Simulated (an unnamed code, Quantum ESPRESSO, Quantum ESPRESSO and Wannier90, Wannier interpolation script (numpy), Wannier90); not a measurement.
# Berry curvature and Hall response of Ni

How large a transverse current does the Berry curvature of Ni drive, and how does it follow the filling?

Main program and level: Quantum ESPRESSO and Wannier90; PBE, plane waves, spinors with spin–orbit coupling; Wannier interpolation.

**What experiment says.** Anomalous Hall conductivity: -646 S/cm (counted along the magnetisation); bulk nickel, as quoted in X. Wang, D. Vanderbilt, J. R. Yates and I. Souza, arXiv:0708.0858 (2007), Table II.

This is a report of a sequence of runs, with most program output left out.

## (1) The structure

Symmetry: Fm-3m, No. 225, cubic system. The conventional cell has a = 3.524 Å, b = 3.524 Å, c = 3.524 Å, α = 90.00°, β = 90.00°, γ = 90.00°. Ni has 12 Ni at 2.49 Å nearest.

The cell is taken from the Crystallography Open Database. 

## (2) Self-consistent run

Without spin–orbit coupling the anomalous Hall conductivity of a collinear magnet vanishes, so the run uses two-component states. It also sets the energy scale for the windows of the Wannier step. With the coupling on, the direction of the moments lowers the symmetry and decides which components may be finite.

Starting order: parallel moments, majority spin along (0.71, 0.71, 0.00).

Contents of scf.in:

```
&control
  calculation = 'scf', prefix = 'w', outdir = './tmp', pseudo_dir = './pseudo'
/
&system
  ibrav = 0, nat = 1, ntyp = 1
  ecutwfc = 83
  occupations = 'smearing', smearing = 'fd', degauss = 0.003675
  nbnd = 29
  noncolin = .true., lspinorb = .true.
  starting_magnetization(1) = 0.067, angle1(1) = 90.0000, angle2(1) = 45.0000
/
&electrons
  conv_thr = 1e-09, mixing_beta = 0.4, mixing_mode = 'plain', electron_maxstep = 100
/
CELL_PARAMETERS angstrom
 0.00000000 1.76193500 1.76193500
 1.76193500 0.00000000 1.76193500
 1.76193500 1.76193500 0.00000000
ATOMIC_SPECIES
 Ni 1.0 Ni.upf
ATOMIC_POSITIONS crystal
 Ni 0.00000000 0.00000000 0.00000000
K_POINTS automatic
 10 10 10 0 0 0
```

Started as:

```console
OMP_NUM_THREADS=1 mpirun -n 4 pw.x -nk 4 -in scf.in > scf.out
```

Elapsed: 80 s, on 4 MPI ranks of Arm Neoverse N1, shared host.

This step gave:

| Quantity | Value |
| --- | --- |
| Fermi energy | 18.50 eV |
| magnetization | 0.51, 0.51, 0 μB |
| absolute magnetization | 0.82 μB |

Spin moment in the sphere by atom:

```
atom  x (μB)  y (μB)  z (μB)   size
 Ni1   0.540   0.540   0.000  0.764
```

The run ends ferromagnetic, in the typed pattern.

## (3) Reference path

A path that lies mostly off the mesh serves as the test of the interpolation.

Contents of bands.in:

```
&control
  calculation = 'bands', prefix = 'w', outdir = './tmp', pseudo_dir = './pseudo', verbosity = 'low'
/
&system
  ibrav = 0, nat = 1, ntyp = 1
  ecutwfc = 83
  occupations = 'smearing', smearing = 'fd', degauss = 0.003675
  nbnd = 29
  noncolin = .true., lspinorb = .true.
  starting_magnetization(1) = 0.067, angle1(1) = 90.0000, angle2(1) = 45.0000
/
&electrons
  conv_thr = 1e-09, mixing_beta = 0.4, mixing_mode = 'plain', electron_maxstep = 100, diago_full_acc = .true.
/
CELL_PARAMETERS angstrom
 0.00000000 1.76193500 1.76193500
 1.76193500 0.00000000 1.76193500
 1.76193500 1.76193500 0.00000000
ATOMIC_SPECIES
 Ni 1.0 Ni.upf
ATOMIC_POSITIONS crystal
 Ni 0.00000000 0.00000000 0.00000000
K_POINTS crystal_b
6
 0.00000000 0.00000000 0.00000000 10
 0.50000000 0.00000000 0.50000000 10
 0.62500000 0.25000000 0.62500000 10
 0.37500000 0.37500000 0.75000000 10
 0.00000000 0.00000000 0.00000000 10
 0.50000000 0.50000000 0.50000000 10
```

Started as:

```console
OMP_NUM_THREADS=1 mpirun -n 4 pw.x -nk 4 -in bands.in > bands.out
```

It took 18 s on 4 MPI ranks; 70 s of CPU time.

## (4) Non-self-consistent run

This interface needs every point of a uniform mesh, without symmetry, and many empty states for the outer window.

Contents of nscf.in:

```
&control
  calculation = 'nscf', prefix = 'w', outdir = './tmp', pseudo_dir = './pseudo', verbosity = 'low'
/
&system
  ibrav = 0, nat = 1, ntyp = 1
  ecutwfc = 83
  occupations = 'smearing', smearing = 'fd', degauss = 0.003675
  nbnd = 46
  noncolin = .true., lspinorb = .true.
  starting_magnetization(1) = 0.067, angle1(1) = 90.0000, angle2(1) = 45.0000
  nosym = .true., noinv = .true.
/
&electrons
  conv_thr = 1e-09, mixing_beta = 0.4, mixing_mode = 'plain', electron_maxstep = 100, diago_full_acc = .true.
/
CELL_PARAMETERS angstrom
 0.00000000 1.76193500 1.76193500
 1.76193500 0.00000000 1.76193500
 1.76193500 1.76193500 0.00000000
ATOMIC_SPECIES
 Ni 1.0 Ni.upf
ATOMIC_POSITIONS crystal
 Ni 0.00000000 0.00000000 0.00000000
K_POINTS crystal
343
 0.0000000000 0.0000000000 0.0000000000 0.00291545
 0.0000000000 0.0000000000 0.1428571429 0.00291545
 0.0000000000 0.0000000000 0.2857142857 0.00291545
 ... (the rest of the uniform mesh)
```

Started as:

```console
OMP_NUM_THREADS=1 mpirun -n 4 pw.x -nk 4 -in nscf.in > nscf.out
```

Wall time 2.6 min (4 MPI ranks); 10 min of CPU time.

## (5) Overlaps, projections and spin matrices

Overlaps between neighbouring points give spreads and the position operator; the spin matrices serve the spin current.

Contents of pw2wan.in:

```
&inputpp
  outdir = './tmp', prefix = 'w', seedname = 'w'
  write_mmn = .true., write_amn = .true., write_spn = .true., spn_formatted = .true., write_uHu = .true.
/
```

Started as:

```console
OMP_NUM_THREADS=1 mpirun -n 4 pw2wannier90.x -in pw2wan.in > pw2wannier90.out
```

The job ended after 2 min (4 MPI ranks).

## (6) Wannier90

The subspace is chosen for smoothness across the zone with the frozen states kept; with no localisation steps the functions are the projections of the trial orbitals on that subspace.

Contents of w.win:

```
num_wann = 18
num_bands = 38
exclude_bands = 1-8
dis_win_max = 59.91
dis_froz_max = 21.5
dis_num_iter = 100
dis_conv_tol = 1e-7
dis_mix_ratio = 0.8
num_iter = 0
conv_tol = 1e-6
conv_window = 4
num_print_cycles = 50
guiding_centres = true
spinors = true
spn_formatted = true
write_u_matrices = true
begin projections
f=0.000000,0.000000,0.000000:s;p;d
end projections
begin unit_cell_cart
ang
 0.00000000 1.76193500 1.76193500
 1.76193500 0.00000000 1.76193500
 1.76193500 1.76193500 0.00000000
end unit_cell_cart
begin atoms_frac
Ni 0.00000000 0.00000000 0.00000000
end atoms_frac
mp_grid = 7 7 7
begin kpoints
 0.0000000000 0.0000000000 0.0000000000
 0.0000000000 0.0000000000 0.1428571429
 0.0000000000 0.0000000000 0.2857142857
 ... (the rest of the uniform mesh)
end kpoints
```

Started as:

```console
OMP_NUM_THREADS=1 mpirun -n 4 wannier90.x w > wannier90.out
```

This step gave:

* gauge-invariant spread: 10.50 Å²
* diagonal spread: 4.12e-5 Å²
* off-diagonal spread: 9.628 Å²
* total spread: 20.13 Å²

## (7) Check of the interpolation

Before any sum the model is held against the path.

Contents of w.win:

```
(the same file with)
geninterp = true
```

Started as:

```console
OMP_NUM_THREADS=1 postw90.x w > geninterp.out
```

Wannier model against the run's bands. Electronic bands along the path, in eV, zero at the Fermi level; # counts the bands kept:

| point | #7 | #8 | #9 | #10 | #11 | #12 |
| --- | --- | --- | --- | --- | --- | --- |
| Γ | -1.69 | -1.63 | -1.35 | -1.34 | -0.64 | -0.64 |
| halfway | -1.69 | -1.39 | -1.03 | -0.81 | -0.74 | -0.28 |
| X | -0.59 | 0.09 | 0.37 | 0.45 | 2.06 | 2.13 |
| halfway | -0.70 | -0.47 | -0.08 | 0.34 | 3.37 | 3.52 |
| U | -1.21 | -0.88 | -0.49 | 0.15 | 5.77 | 6.00 |
| halfway | -1.48 | -0.80 | -0.77 | 0.22 | 6.32 | 6.53 |
| K | -1.21 | -0.88 | -0.48 | 0.14 | 5.77 | 6.00 |
| halfway | -1.84 | -1.68 | -1.11 | -0.97 | -0.56 | 0.26 |
| Γ | -1.69 | -1.63 | -1.35 | -1.34 | -0.64 | -0.64 |
| halfway | -1.60 | -1.43 | -1.34 | -1.25 | -0.55 | -0.47 |
| L | -0.77 | -0.69 | -0.35 | -0.27 | 0.14 | 0.21 |

The same for DFT:

```
point     #7     #8     #9    #10    #11    #12
    Γ  -1.69  -1.63  -1.35  -1.34  -0.64  -0.64
    X  -0.59   0.09   0.37   0.45   2.27   2.33
    U  -1.21  -0.88  -0.49   0.14   5.57   5.81
    K  -1.21  -0.88  -0.49   0.14   5.57   5.81
    Γ  -1.69  -1.63  -1.35  -1.34  -0.64  -0.64
    L  -0.78  -0.70  -0.47  -0.39   0.14   0.21
```

Read from the output:

```yaml
miss_along_the_path_near_the_fermi_energy_r_m_s: 0.018 eV
miss_along_the_path_near_the_fermi_energy_largest: 0.1827 eV
```

## (8) Hall conductivity by postw90

postw90 sums the same curvature point by point at zero temperature, here on a coarse mesh as a check of size and sign.

Contents of w.win:

```
(the same file with)
berry = true
berry_task = ahc
berry_kmesh = 35 35 35
berry_curv_adpt_kmesh = 3
berry_curv_adpt_kmesh_thresh = 200
fermi_energy_min = 17.5048
fermi_energy_max = 19.5048
fermi_energy_step = 0.1
```

Started as:

```console
OMP_NUM_THREADS=1 mpirun -n 4 postw90.x w > ahc.out
```

T = 0 K, mesh [35, 35, 35]. Anomalous Hall conductivity against shift of the Fermi energy, zero at the Fermi energy typed for the model:

```
shift of the Fermi energy (eV)  yz = zx (S/cm)  xy (S/cm)
                        -1.000            -961        0.4
                        -0.900           -1424       43.6
                        -0.800           -1219        8.1
                        -0.700           -1587       23.6
                        -0.600            -611        0.4
                        -0.500            -292       -2.5
                        -0.400            -130        1.7
                        -0.300            25.9       -0.1
                        -0.200             223       -2.7
                        -0.100             809      -20.8
                         0.000             902       -3.6
                         0.100            1031      -13.8
                         0.200             810       -4.4
                         0.300             664          0
                         0.400             346          0
                         0.500             187          0
                         0.600             148          0
                         0.700             126          0
                         0.800            99.1          0
                         0.900            81.1          0
                         1.000              72          0
```

The scan is centred on the Fermi energy typed for the model. At zero temperature and on this coarse mesh it is a rough check: at zero shift it gives (902, 902, -4) S/cm, and the dense sum at 300 K, made further on, gives (1363, 1363, 0) at a Fermi energy moved by +15 meV.

## (9) Orbital magnetisation by postw90

The orbital magnetisation comes from the same model with one more set of matrix elements.

Contents of w.win:

```
(the same file with)
berry = true
berry_task = morb
berry_kmesh = 42 42 42
fermi_energy = 18.5048
```

Started as:

```console
OMP_NUM_THREADS=1 mpirun -n 4 postw90.x w > morb.out
```

M_orb = (-0.0399, -0.0399, 0.0000) μB a cell, in postw90's sign (it counts the electron's negative charge, so orbital angular momentum parallel to the spin gives a negative number along the spin axis). The atom-centred orbital moment of the model is 0.057 μB; the modern theory also counts itinerant currents.

## (10) Interpolation on dense meshes

The Berry curvature peaks sharply where spin–orbit coupling splits states near the Fermi energy, so the sum is repeated on finer meshes, and a temperature smooths the occupation step.

A script takes Wannier90's subspace and gauge as they are, with no iterations of its own, and reads the exact spin matrices. Pairs of states closer than 0.02 eV are damped in the spin and orbital sums (the key broadening serves the optics alone). Meshes are rounded to multiples of the Wannier mesh, and the results are averaged over the point group, which imposes its zeros and equalities. Vectors are given as (σ_yz, σ_zx, σ_xy). The axis is that of the majority spin, which the programs print as a positive magnetization (up less down electrons); the magnetic moment of electrons points against their spin, so papers that count along it give the other sign.

Contents of berry.in:

```
seed = w
model = wannier90
reduce_mesh = true
fermi_energy = 18.50483
temperature = 300
threads = 4
electrons = 10
moments = 0.540 0.540 0.000
meshes = 42 42 42  84 84 84  126 126 126
outer_window = 9.16 59.91
frozen_window = 9.16 21.5
broadening = 0.1
plane = -0.0 -0.5 -0.5  0 1 0  0 0 1
plane_points = 61
node_window = 0.2
node_mesh = 14
```

Started as:

```console
python berry.py berry.in
```

It took 2.6 min on 4 threads; peak memory 0.39 GiB.

The model follows the run's bands within 1.5 eV of the Fermi energy to 18 meV r.m.s. and 183 meV at worst, inside the 50 and 400 meV that were set as limits.

On the meshes from coarse to fine the Hall conductivity along the spin axis at 300 K reads 1739, 1984 and 1928 S/cm. The last step changes it by about 3 %.

T = 300 K, mesh [126, 126, 126]. Table of anomalous Hall conductivity, yz = zx by shift of the Fermi energy, zero at the neutral filling:

shift of the Fermi energy (eV), anomalous Hall conductivity, yz = zx (S/cm) and a bar from the least value:
```
    -1.50       -470 #############
    -1.35       -349 ##############
    -1.20       -533 ############
    -1.05      -1168 ######
    -0.95      -1614 ##
    -0.80      -1865 
    -0.65      -1016 ########
    -0.50       -297 ###############
    -0.35          0 #################
    -0.20        474 ######################
    -0.05       1336 ##############################
     0.00       1363 ##############################
     0.05       1221 #############################
     0.20        885 ##########################
     0.35        484 ######################
     0.50        197 ###################
     0.65        133 ###################
     0.80         98 ##################
     0.95         75 ##################
     1.05         64 ##################
     1.20         52 ##################
     1.35         42 ##################
     1.50         35 ##################
```

Sign(Ω) log10(1 + |Ω|/Å²), Ω along x of the filled states over k along [0.0, 1.0, 0.0] and k along [0.0, 0.0, 1.0].

Ten even steps from '0' (-1.99) to '9' (0.75), each cell a mean:
```
743667777777789966777777765267
866677777777888777777776651568
666777777777657999887766620655
777777777777657777997777934566
777777777776677777777777735777
777777777777777777777777746777
777777777777777777777777746877
777777777777777777777777736777
777777777777777777777777746777
889767777777777777777777775778
998677777777777777777777778778
877877777777777777777777776899
877577777777777777777777767988
777647777777777777777777777777
777637777777777777777777777777
778647777777777777777777777777
777647777777777777777777777777
777537777777777776677777777777
665439777799777756777777777777
556026667788999756777777777666
865156677777777888777777776668
762567777777669987777777766347
```
Columns: k along [0.0, 1.0, 0.0] from -0.5 to 0.5; rows upwards: k along [0.0, 0.0, 1.0] from -0.5 to 0.5.

Touching points found near the Fermi energy:

```csv
k1,k2,k3,lower band of the model,E - EF (eV),Chern number (0: line or unresolved)
-4.00e-4,-0.4859,0,11,0.162,0
-0.486,-4.00e-4,0,11,0.162,0
-0.481,-0.481,-0.4184,10,0.167,0
0.496,-0.0474,0.4486,8,0.023,-1
-0.0474,0.496,0.4486,8,0.023,-1
0.4456,-0.4853,0,8,0.007,0
-0.4853,0.4456,0,8,0.007,0
0.4074,1.00e-4,0,11,0.034,0
1.00e-4,0.4074,0,11,0.034,0
-0.0626,-0.0626,0.4184,10,0.167,0
-1.00e-4,-0.4315,0,11,0.091,0
-0.4315,-1.00e-4,0,11,0.091,0
-0.4711,-0.4144,0,8,-0.011,0
-0.4144,-0.4711,0,8,-0.011,0
-0.0034,0.3819,0.3785,10,0.056,1
0.3819,-0.0034,0.3785,10,0.056,1
-0.3673,-0.0392,-0.4065,9,-0.1,1
-0.0392,-0.3673,-0.4065,9,-0.1,1
-1.00e-4,-0.4215,0,11,0.069,0
-0.4215,-1.00e-4,0,11,0.069,0
-1.00e-4,-0.4153,0,11,0.055,0
-0.4153,-1.00e-4,0,11,0.055,0
0.4142,1.00e-4,0,11,0.052,0
1.00e-4,0.4142,0,11,0.052,0
0.0075,-0.3853,-0.3778,8,-0.035,-1
-0.3853,0.0075,-0.3778,8,-0.035,-1
0.0474,-0.496,-0.4486,8,0.023,1
-0.496,0.0474,-0.4486,8,0.023,1
1.00e-4,0.418,0,11,0.061,0
0.418,1.00e-4,0,11,0.061,0
-1.00e-4,-0.443,0,11,0.114,0
-0.443,-1.00e-4,0,11,0.114,0
0.4241,1.00e-4,0,11,0.075,0
1.00e-4,0.4241,0,11,0.075,0
-0.0463,0.3578,0.3115,10,-0.106,0
0.3578,-0.0463,0.3115,10,-0.106,0
-0.3532,-0.2627,0,11,-0.032,0
-0.2627,-0.3532,0,11,-0.032,0
0.3729,0.3683,0,11,0.025,0
0.0626,0.0626,-0.4184,10,0.167,0
```

Lorentzian half width 0.1 eV; sound only where both levels lie in the frozen window. The interband conductivity by photon energy:

```csv
photon energy (eV),Re xx = Re yy (S/cm),Re zz (S/cm),Re yz = Re zx (S/cm),Im yz = Im zx (S/cm)
0.0000,5036,4901,838,0
0.2500,4401,4300,135,503
0.5000,3693,3676,-117,313
0.7500,4538,4541,-203,165
1.0000,5147,5147,-185,32
1.2500,4950,4953,-140,-21
1.5000,5124,5131,-116,-29
1.7500,5320,5307,-104,-96
2.0000,5385,5406,-40,-96
2.2500,4568,4568,-4,-71
2.5000,3928,3926,-4,-51
2.7500,3704,3703,-3,-44
3.0000,3623,3621,-8,-37
3.2500,3254,3255,-5,-49
3.5000,2935,2936,6,-48
3.7500,2701,2701,12,-44
4.0000,2524,2524,17,-42
4.2500,2415,2416,22,-42
4.5000,2358,2356,34,-42
4.7500,2785,2786,48,-36
5.0000,4273,4271,79,-22
5.2500,5065,5065,73,46
5.5000,5985,5986,19,64
5.7500,4948,4949,-19,34
6.0000,3846,3846,-18,10
```

## (11) Spin Hall conductivity by postw90

postw90 gives one component by its own formula, as a check of size and sign.

Contents of w.win:

```
(the same file with)
berry = true
berry_task = shc
shc_method = qiao
berry_kmesh = 42 42 42
shc_alpha = 1
shc_beta = 2
shc_gamma = 3
kubo_adpt_smr = false
kubo_smr_fixed_en_width = 0.05
fermi_energy_min = 17.5048
fermi_energy_max = 19.5048
fermi_energy_step = 0.1
```

Started as:

```console
OMP_NUM_THREADS=1 mpirun -n 4 postw90.x w > shc.out
```

Hardware: 4 MPI ranks.

The component asked for, z:xy, has its spin off the axis of the moments.

T = 0 K, mesh [42, 42, 42]. The spin Hall conductivity, z:xy by shift of the Fermi energy, zero at the Fermi energy typed for the model:

```
shift of the Fermi energy (eV)  spin Hall conductivity, z:xy ((hbar/e) S/cm)
                        -1.000                                           148
                        -0.900                                           356
                        -0.800                                           897
                        -0.700                                          2049
                        -0.600                                          1028
                        -0.500                                           717
                        -0.400                                           704
                        -0.300                                          1199
                        -0.200                                           940
                        -0.100                                          1414
                         0.000                                          1685
                         0.100                                          2235
                         0.200                                          2120
                         0.300                                           478
                         0.400                                           293
                         0.500                                           169
                         0.600                                           111
                         0.700                                          91.9
                         0.800                                            65
                         0.900                                            54
                         1.000                                          41.2
```

The scan is centred on the Fermi energy typed for the model. At zero temperature and on this coarse mesh it is a rough check: at zero shift it gives 1685, and the dense sum at 300 K gave 2208 for this component. The two also damp close pairs of states differently (0.05 and 0.02 eV), which matters where spin–orbit splittings are that small.

## (12) Size in conductance quanta

The volume an atom is 10.94 Å³, and its cube root, d = 2.22 Å, serves as a length scale. One conductance quantum over that length gives (e²/h)/d = 3.874×10⁻⁵ S / 2.22×10⁻⁸ cm = 1745 S/cm. The computed 1928 S/cm is 1.10 of that. For a sample with a resistivity of 50 μΩ cm (σ = 2×10⁴ S/cm, a value assumed for the example) the Hall angle would be 1928/20000 = 9.6 %.

## (13) What came out

| Quantity | Value |
| --- | --- |
| state | ferromagnetic |
| anomalous Hall conductivity at 300 K (yz, zx, xy) | 1363, 1363, 0 S/cm |
| anomalous Nernst conductivity at 300 K | 0.93, 0.93, 0 A/(m K), in doubt |
| Wannier functions | 18, miss along the path 18 meV r.m.s. near the Fermi energy |

**Reading.** At 300 K the intrinsic Hall conductivity along the spin axis is 1928 S/cm. In doubt: the Nernst value (on a common mesh the model from a second program gives 0.0537 against 0.93 for one component). A shift of the Fermi energy by ±0.1 eV moves the largest component between 1061 and 1363 S/cm. The curvature is concentrated in small spots (up to 717 Å² on the map), which is why the sums need dense meshes. The search found 10 touching points with a Chern number within 0.2 eV of the Fermi energy; their charges sum to +2, so the list is not whole. No headline spin Hall value is taken, since the listed components don't have their spin along these moments. Only the intrinsic part is computed; wherever there are carriers, scattering adds side-jump and skew parts of either sign. The typed magnetic state was kept.

Computed beside measured (counted along the magnetisation):

```csv
run,computed (S/cm),measured,ratio
PBE,-1928,-646,2.98
```

Verdict: The last run gives 2.98 of the measured value, a clear miss. The cited paper computes -2203 S/cm itself, close to the value here, so the miss is not peculiar to this run. The direction of the moments in the measurement isn't matched here. Measured values hold side-jump and skew-scattering parts, disorder and temperature, and differ between samples; the intrinsic part is sensitive to where the functional puts states near the Fermi energy.

[Logs and program files are shortened in this print: banners, set-up blocks, solver, clock and traceback lines can be left out without a mark of their own.]

[Logs are printed without paths, hosts, clocks, repeated set-up lines and the standing remarks that a program may print on its own settings, such as how far it seeks lower states.]

[Hosts, paths, dates, database ids (printed as entryN), source tags and the programs' standing remarks are cut or masked in the printed files.]

[Where a cell is said to come from a database of computed structures, the database is the Materials Project.]

[Lattice constants of own cells that a recipe calls measured were typed without a cited source.]

[This study's Quantum ESPRESSO runs used version 7.5.]
